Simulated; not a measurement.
**CaH2O2 (Portlandite): G0W0 under other settings**

Aim: change settings of a G0W0 run on CaH2O2 (Portlandite) and see what moves.

Calculated with an electronic-structure code; G0W0 on PBEsol, plane waves, PAW.

## (1) The structure

It takes space group P-3m1 (No. 164, trigonal). The conventional cell has a = 3.589 Å, b = 3.589 Å, c = 4.911 Å, α = 90.00°, β = 90.00°, γ = 120.00°. Nearest to Ca lie 6 O at 2.36 Å. Nearest to H lie 1 O at 0.97 Å. O has 1 H at 0.97 Å and 3 Ca at 2.36 Å nearest. Farther neighbours and most contacts between anions are not listed.

Geometry: measured cell, ions relaxed with PBEsol. The runs that relaxed it are not among those shown. The default PAW set here is soft_2. Its files were made with PBE.

## (2) The base run: 6×6×2 mesh, 163 empty bands, screening to 120 eV

G0W0 replaces the xc potential by the self-energy, built once from these orbitals. Only a window of levels is corrected, while the sums run over the empty bands that the input names.

Contents of input.yaml:

```yaml
crystal:
  lattice:
    - [3.589, 0.0, 0.0]
    - [-1.7945, 3.1081651742, 0.0]
    - [0.0, 0.0, 4.911]
  atoms:
    - { symbol: Ca, position: [0.0, 0.0, 0.0] }
    - { symbol: H, position: [0.3333333333, 0.6666666667, 0.5697504016] }
    - { symbol: H, position: [0.6666666667, 0.3333333333, 0.4302495984] }
    - { symbol: O, position: [0.3333333333, 0.6666666667, 0.7682643583] }
    - { symbol: O, position: [0.6666666667, 0.3333333333, 0.2317356417] }
kpoints:
  mp_grid: { grid: [6, 6, 2] }
hamiltonian:
  xc: pbesol
scf:
  occupations: { method: fixed }
gw:
  n_empty_bands: 163
  ecut_chi: 120
  qp_bands: [v2, c2]
  qp_kpoints: band_edges
  screening: { model: contour_deformation }
```

On the command line:

```bash
$ dft run input.yaml --threads 3 --pin off --max-ram 92160MiB --backend cuda --events-out ev --progress --plain --runs-dir out --devices 1 --max-vram 13GiB
```

Numbers of over 12 decimals in the logs are rounded to 6 here.

Log:

```text
GPUs: using 1 of 1 available (devices: 1).
Engine: dft, x86_64-unknown-linux-gnu
Pseudopotentials: kind: paw
Pseudopotential: Ca, paw, valence charge 10, recommended cutoff 420 eV (normal), Ca.paw
Pseudopotential: H, paw, valence charge 1, recommended cutoff 420 eV (normal), H.paw
Pseudopotential: O, paw, valence charge 6, recommended cutoff 420 eV (normal), O.paw
Functional definition: PBEsol
  exchange = pbesol_x
  correlation = pbesol_c
device memory: the entry about to start is reckoned to put 0.5 GiB on a device that reports 36.3 GiB free (of which the cap on the GPU budget leaves the run 13.0 GiB)
GPU FFT provider: cuFFT
GPU libraries: cuBLAS 13.8.2, cuFFT 12.4.0, cuSOLVER 12.3.4
Crystal: 5 atoms, lattice volume = 54.783 Å³
Basis set: ecut = 420 eV, 1055 PW (Γ)
Bands: 17, of which v1, the nominal top of the filled ones, is band 12 counted from 1 (11 counted from 0)
Symmetry: 12 space group operations
Space group: P-3m1 (ITA 164), of the structure as read, at distance tolerance 3.8e-5 Å
k-points: 14 of 72
Non-local potential: Ca, projectors of the file, l = 0: 3, l = 1: 2, l = 2: 2
Non-local potential: H, projectors of the file, l = 0: 2, l = 1: 1
Non-local potential: O, projectors of the file, l = 0: 2, l = 1: 2, l = 2: 1
PAW form: soft (Blöchl's): semilocal exchange-correlation on the pseudo side does not see the compensation charge
PAW frozen core: Ca, regenerated for the run's functional, and the local potential with it (the file was generated under x = pbe(κ = 0.804, μ = 0.219515), c = pbe(β = 0.066725))
PAW frozen core: O, regenerated for the run's functional, and the local potential with it (the file was generated under x = pbe(κ = 0.804, μ = 0.219515), c = pbe(β = 0.066725))
PAW one-centre angular grid: Ca, 110 points (default); XC on 64 Gauss nodes
PAW one-centre angular grid: H, 110 points (default); XC on 64 Gauss nodes
PAW one-centre angular grid: O, 110 points (default); XC on 64 Gauss nodes
Initial density: superposition of atomic densities (neutral atoms: chi_scale 0, normalization atom), corrected by the library's trained network
Initial wavefunctions: pseudopotential atomic-orbital guess
GPU buffer pool allocated for 20736 grid points (all kernels)
GPU transforms: local potential and band sums: pruned to the plane-wave sphere, on 24×24×36
Functional: x = pbesol(κ = 0.804, μ = 0.123457), c = pbesol(β = 0.046)
SCF iter   1: F=—  HF=-2951.268768 eV  |F-HF|=—  |Δ(HF+E_count)|=         —  Δρ=1.09e-2  dr2=5.21e-2  ethr=1.77e-3  ⟨swp⟩=4.4  Hψ=1190  notcnv=0  defer=30
preconditioner: auto → none  [insulator: Δε(μ)=3.911 eV  Ē_g=16.837 eV  n_scr=8 (ndim 8)  ℏωp=23.5 eV  f_vac=0.055  ε∞_Penn≈3.0]
[...]
E_vxc        = -380.802489  (∫ρ·V_xc dr)
  E_paw        = -1143.166661  (= ΣΔE_a)
  E_vpaw       = -138.267013  (= ΣTr[D̂ρ^β])
  E_aug_tail   = 0.002513  (compensation charges beyond the density's cutoff)
  E_ewald      = -1239.321034
  E_core_change = 0.189370  (= ΣΔE_core)
  E_smearing   = -0.000000  (= −TS)
  E_closure    = -0.000000  (closes the sum)
  Σ components = -2951.255661   (vs F -2951.255661, Δ=0.00e0)
--- Band table (eV; the first three rows and the last of 14) ---
  k-point 0: bands = [... 8 lower, 1.6391, 1.6391, 2.7832, 2.7832, 6.8108, 10.3417, 10.7347, 10.7347, ... 1 higher]
  k-point 1: bands = [... 8 lower, 1.7838, 1.7838, 2.5926, 2.5926, 8.3415, 9.9332, 10.5745, 10.5745, ... 1 higher]
  k-point 2: bands = [... 8 lower, 1.6826, 1.7162, 2.1913, 2.6590, 7.5724, 9.8217, 10.3057, 10.9946, ... 1 higher]
  k-point 13: bands = [... 8 lower, 1.6986, 1.6986, 1.7460, 1.9541, 10.6818, 10.6818, 10.9977, 11.6980, ... 1 higher]
--- G₀W₀: contour deformation, 6 samples at zero and on the imaginary axis and 1 off it, 72 q-points, 163 empty bands' worth ---
  eigenvalues of the whole cell's RPA ε∞ on this k-mesh (on a slab, of 1 + 4πα/V) = 2.4569, 2.6729, 2.6729; static W/v taken at q = 0 is 0.395896
  bands read: the sum over 175 bands ends inside a degenerate multiplet in 1 slot, whose members it reads at an even weight; the widest, k=13: bands 175 to 176 (counted from 1) at 1/2 each
  gw.qp_kpoints: band_edges: 13 of 14 stored k-points solved, in 1 pass; an edge of the gap read off the rows below is read off those points alone
    valence top: of the k-points left out ik 13 came nearest to being solved in a further pass, in band 12 (counted from 1, as in the quasiparticle table): it holds the edge there only if its correction is more favourable than any solved in that band by at least 0.829 eV; those differ by 0.097 eV
    conduction bottom: of the k-points left out ik 13 came nearest to being solved in a further pass, in band 13 (counted from 1, as in the quasiparticle table): it holds the edge there only if its correction is more favourable than any solved in that band by at least 3.871 eV; those differ by 1.188 eV
    ik  band        ε_KS         Σx   Σc(E_QP)       V_xc       Z   E_QP_lin       E_QP  E_QP is
     0    11      2.7832   -26.1177     4.4310   -20.2274  0.7709     1.2939     1.3240  root
     0    12      2.7832   -26.1177     4.4310   -20.2274  0.7709     1.2939     1.3240  root
     0    13      6.8108    -6.1840    -3.3652   -10.5756  0.8508     7.8453     7.8372  root
     0    14     10.3417    -7.7705    -4.8373   -15.0079  0.8221    12.8281    12.7418  root
     1    11      2.5926   -25.8990     4.4866   -19.9007  0.7694     1.0470     1.0809  root
     1    12      2.5926   -25.8990     4.4866   -19.9007  0.7694     1.0470     1.0809  root
     1    13      8.3415    -6.7765    -3.5265   -11.5084  0.8373     9.5611     9.5469  root
     1    14      9.9332    -6.0018    -4.4108   -12.3860  0.8358    11.9541    11.9066  root
[...]
12    11      1.5405   -24.0189     4.3869   -18.0079  0.7667    -0.1301    -0.0836  root
    12    12      2.5779   -25.9296     4.4790   -19.9291  0.7700     1.0220     1.0564  root
    12    13      9.5700    -6.3717    -4.1396   -12.3518  0.8332    11.4526    11.4106  root
    12    14      9.8566    -7.8213    -4.0936   -13.8083  0.8273    11.7931    11.7500  root
[key lines of the parts left out:]
SCF converged after 7 iterations
Free energy (F): -2951.255661 eV
Fermi energy:    2.783227 eV
```

Wall time 16 s (1 × NVIDIA H100 80GB HBM3 (shared by 6 runs) with 3 threads of AMD EPYC 7R13 (Zen 3), shared host); peak memory 1.1 GiB.

The column dr2 measures how far the density is from self-consistency, as an energy; F and HF (Harris–Foulkes) agree once it is small.

Numbers from this step:

| Item | Value |
| --- | --- |
| bands summed | 175 |
| RPA ε∞ on this mesh (eigenvalues) | 2.457, 2.673, 2.673 |
| plane waves in the screening matrix | 183 |
| q-points in the mesh | 72 |
| G0W0 gap on the mesh | 6.513 eV |
| k of the valence top | 0, 0, 0 |
| k of the conduction bottom | 0, 0, 0 |
| starting gap on the mesh | 4.028 eV |
| Z at the valence top | 0.7709 |
| Z at the conduction bottom | 0.8508 |
| least direct G0W0 gap on the computed points | 6.513 eV |

The gap on the mesh goes from 4.03 eV to 6.51 eV, a correction of +2.49 eV. Between the two edge states, bare exchange in place of the xc potential would open the gap by 10.28 eV, and correlation takes back 7.80 eV.

## (3) Variant: other PAW set

Changes to input.yaml since step 2:

```diff
@@ -15,2 +15,3 @@
   xc: pbesol
+  pseudopotentials: { kind: paw, source: dft }
 scf:
@@ -18,4 +19,4 @@
 gw:
-  n_empty_bands: 163
-  ecut_chi: 120
+  n_empty_bands: 124
+  ecut_chi: 100
   qp_bands: [v2, c2]
```

Log:

```text
GPUs: using 1 of 1 available (devices: 1).
[...]
GPU FFT provider: cuFFT
GPU libraries: cuBLAS 13.8.2, cuFFT 12.4.0, cuSOLVER 12.3.4
Crystal: 5 atoms, lattice volume = 54.783 Å³
Basis set: ecut = 930 eV, 3523 PW (Γ)
Bands: 17, of which v1, the nominal top of the filled ones, is band 12 counted from 1 (11 counted from 0)
[... 1 set-up line as in the run before ...]
[...]
k-points: 14 of 72
[...]
GPU buffer pool allocated for 96000 grid points (all kernels)
[...]
SCF iter   1: F=—  HF=-2953.912355 eV  |F-HF|=—  |Δ(HF+E_count)|=         —  Δρ=8.32e-2  dr2=7.02e0  ethr=3.10e-3  ⟨swp⟩=5.2  Hψ=1243  notcnv=0  defer=34
[...]
SCF iter   8: F=-2951.272272 eV  HF=-2951.272272 eV  |F-HF|=4.91e-9  |Δ(HF+E_count)|=   3.40e-7  Δρ=5.53e-6  dr2=1.39e-8  ethr=4.17e-10  ⟨swp⟩=9.0  Hψ=1694  notcnv=0
SCF 1 converged in 8 iterations: F = -2951.272272 eV  dr2 = 1.39e-8
[...]
NSCF: frozen V_eff on 14 k-points, pencils in batches of 32, up to order 68
[...]
NSCF: frozen V_eff on 14 k-points
G₀W₀ screening: q 1/14
[... further progress lines ...]
SCF converged after 8 iterations
Free energy (F): -2951.272272 eV
[...]
Internal energy: -2951.272272 eV  (E = F + TS)
E sigma→0 (E₀):  -2951.272272 eV
Fermi energy:    2.786089 eV
[...]
--- Band table (eV; the first three rows and the last of 14) ---
  k-point 0: bands = [... 8 lower, 1.6412, 1.6412, 2.7861, 2.7861, 6.8165, 10.3448, 10.7375, 10.7375, ... 1 higher]
  k-point 1: bands = [... 8 lower, 1.7858, 1.7858, 2.5953, 2.5953, 8.3470, 9.9369, 10.5767, 10.5767, ... 1 higher]
  k-point 2: bands = [... 8 lower, 1.6856, 1.7187, 2.1945, 2.6620, 7.5778, 9.8234, 10.3086, 10.9977, ... 1 higher]
  k-point 13: bands = [... 8 lower, 1.7016, 1.7016, 1.7495, 1.9577, 10.6849, 10.6849, 11.0022, 11.7038, ... 1 higher]
[...]
0    11      2.7861   -26.1199     4.5130   -20.2285  0.7727     1.3811     1.4077  root
     0    12      2.7861   -26.1199     4.5130   -20.2285  0.7727     1.3811     1.4077  root
     0    13      6.8165    -6.1816    -3.3582   -10.5734  0.8514     7.8585     7.8501  root
     0    14     10.3448    -7.7658    -4.8740   -15.0009  0.8217    12.7890    12.7059  root
     1    11      2.5953   -25.9010     4.5664   -19.9015  0.7712     1.1320     1.1622  root
     1    12      2.5953   -25.9010     4.5664   -19.9015  0.7712     1.1320     1.1622  root
     1    13      8.3470    -6.7691    -3.4920   -11.5032  0.8378     9.6044     9.5891  root
     1    14      9.9369    -5.9999    -4.4388   -12.3833  0.8353    11.9277    11.8816  root
[...]
12    11      1.5440   -24.0191     4.4488   -18.0065  0.7682    -0.0625    -0.0198  root
    12    12      2.5823   -25.9297     4.5559   -19.9269  0.7718     1.1045     1.1354  root
    12    13      9.5726    -6.3674    -4.1591   -12.3452  0.8329    11.4324    11.3913  root
    12    14      9.8592    -7.8174    -4.0963   -13.8032  0.8273    11.7919    11.7487  root
```

Wall time 17 s (1 × NVIDIA H100 80GB HBM3 (shared by 6 runs) with 3 threads); peak memory 1.2 GiB.

The G0W0 gap on the mesh is 6.442 eV.

Against the base:

```
              setting         base   variant
                files  default PAW  hard PAW
          empty bands          163       124
screening cutoff (eV)          120       100
```

```
                                    quantity  variant   base
                    starting gap on the mesh    4.030  4.028
                        G0W0 gap on the mesh    6.442  6.513
least direct G0W0 gap on the computed points    6.442  6.513
                        Z at the valence top    0.773  0.771
                  Z at the conduction bottom    0.851  0.851
```

## (4) Variant: starting point

This step: G0W0 on LDA, plane waves, PAW.

Changes to input.yaml since step 3:

```diff
@@ -14,4 +14,3 @@
 hamiltonian:
-  xc: pbesol
-  pseudopotentials: { kind: paw, source: dft }
+  xc: lda
 scf:
```

Log:

```text
GPUs: using 1 of 1 available (devices: 1).
[...]
GPU FFT provider: cuFFT
GPU libraries: cuBLAS 13.8.2, cuFFT 12.4.0, cuSOLVER 12.3.4
Crystal: 5 atoms, lattice volume = 54.783 Å³
Basis set: ecut = 420 eV, 1055 PW (Γ)
Bands: 17, of which v1, the nominal top of the filled ones, is band 12 counted from 1 (11 counted from 0)
[... 1 set-up line as in the run before ...]
[...]
k-points: 14 of 72
[...]
GPU buffer pool allocated for 20736 grid points (all kernels)
[...]
SCF iter   1: F=—  HF=-2919.012607 eV  |F-HF|=—  |Δ(HF+E_count)|=         —  Δρ=1.33e-2  dr2=8.67e-2  ethr=1.77e-3  ⟨swp⟩=4.3  Hψ=1174  notcnv=0  defer=30
[...]
SCF iter   7: F=-2918.986912 eV  HF=-2918.986912 eV  |F-HF|=1.63e-9  |Δ(HF+E_count)|=   5.89e-8  Δρ=4.83e-6  dr2=6.45e-9  ethr=4.17e-10  ⟨swp⟩=8.9  Hψ=1368  notcnv=0
SCF 1 converged in 7 iterations: F = -2918.986912 eV  dr2 = 6.45e-9
[...]
G₀W₀ screening: q 1/14
[... further progress lines ...]
SCF converged after 7 iterations
Free energy (F): -2918.986912 eV
[...]
Internal energy: -2918.986912 eV  (E = F + TS)
E sigma→0 (E₀):  -2918.986912 eV
Fermi energy:    2.528557 eV
[...]
--- Band table (eV; the first three rows and the last of 14) ---
  k-point 0: bands = [... 8 lower, 1.3729, 1.3729, 2.5286, 2.5286, 6.4186, 9.9979, 10.3912, 10.3912, ... 1 higher]
  k-point 1: bands = [... 8 lower, 1.5195, 1.5195, 2.3349, 2.3349, 7.9288, 9.5493, 10.2255, 10.2255, ... 1 higher]
  k-point 2: bands = [... 8 lower, 1.4157, 1.4510, 1.9219, 2.4023, 7.1859, 9.4678, 9.9563, 10.6539, ... 1 higher]
  k-point 13: bands = [... 8 lower, 1.4309, 1.4309, 1.4738, 1.6793, 10.3344, 10.3344, 10.6347, 11.3448, ... 1 higher]
[...]
`?` marks the rows in doubt; gw_qp.tsv's column doubts and the gw_qp event give each row's grounds
[...]
0    11      2.5286   -26.0991     4.4797   -20.4481  0.7696     1.3379     1.3572  root
     0    12      2.5286   -26.0991     4.4797   -20.4481  0.7696     1.3379     1.3572  root
     0    13      6.4186    -6.2722    -3.4215   -10.9953  0.8488     7.7342     7.7202  root
     0    14      9.9979    -7.7600    -4.8998   -15.2938  0.8199    12.7455    12.6318  root ?
     1    11      2.3349   -25.8774     4.5351   -20.1160  0.7680     1.0864     1.1087  root
     1    12      2.3349   -25.8774     4.5351   -20.1160  0.7680     1.0864     1.1087  root
     1    13      7.9288    -6.8836    -3.5690   -11.9643  0.8350     9.4647     9.4405  root
     1    14      9.5493    -5.9375    -4.4579   -12.6165  0.8341    11.8351    11.7703  root
     2    11      1.9219   -24.5011     4.2999   -18.9625  0.7695     0.6594     0.6832  root
[...]
12    11      1.2671   -23.9644     4.4097   -18.2140  0.7649    -0.1052    -0.0736  root
    12    12      2.3193   -25.9124     4.5247   -20.1511  0.7686     1.0599     1.0827  root
    12    13      9.1648    -6.3762    -4.1872   -12.6818  0.8308    11.3438    11.2832  root
    12    14      9.5136    -7.8613    -4.1371   -14.1394  0.8249    11.7149    11.6546  root
```

Wall time 14 s (1 × NVIDIA H100 80GB HBM3 (shared by 6 runs) with 3 threads); peak memory 1.1 GiB; 19 s of CPU time.

The G0W0 gap on the mesh is 6.363 eV.

Against the base:

```
              setting    base  variant
                start  PBEsol      LDA
          empty bands     163      124
screening cutoff (eV)     120      100
```

```
                                    quantity  variant   base
                    starting gap on the mesh    3.890  4.028
                        G0W0 gap on the mesh    6.363  6.513
least direct G0W0 gap on the computed points    6.363  6.513
                        Z at the valence top    0.770  0.771
                  Z at the conduction bottom    0.849  0.851
```

## (5) Results

```
base           : 6.51 eV, 16 s
other PAW set  : 6.44 eV, 17 s
starting point : 6.36 eV, 14 s
```

Other PAW set: the gap moves by −0.07 eV (the plane-wave cutoff goes from 420 to 930 eV). The variant differs from the base in files, empty bands and screening cutoff together, so the change can't be laid to one of them. Starting point: the gap moves by −0.15 eV. The variant differs from the base in start, empty bands and screening cutoff together, so the change can't be laid to one of them. All runs here use a coarse mesh and modest cutoffs; they test settings and are not final values. The 6×6×2 mesh is coarse for this cell (its supercell is 10 Å along the shortest edge). The RPA ε∞ on it, from the PBEsol start, is 2.46 and 2.67; such meshes misread the long-range screening, most where the gap is narrow.

[Paths, hosts, dates, memory and timing lines, banners, echoed tables and standing remarks are left out of the program output.]

[Logs are printed without paths, hosts, clocks, repeated set-up lines and the standing remarks that a program may print on its own settings, such as how far it seeks lower states.]

[Runs of the session that timed out or met a known fault of the program may be left out.]

[Cells called generated may have been cut or substituted from an entry of the Crystallography Open Database or the Materials Project.]

[Hosts, paths, dates, database ids (printed as entryN), source tags and the programs' standing remarks are cut or masked in the printed files.]
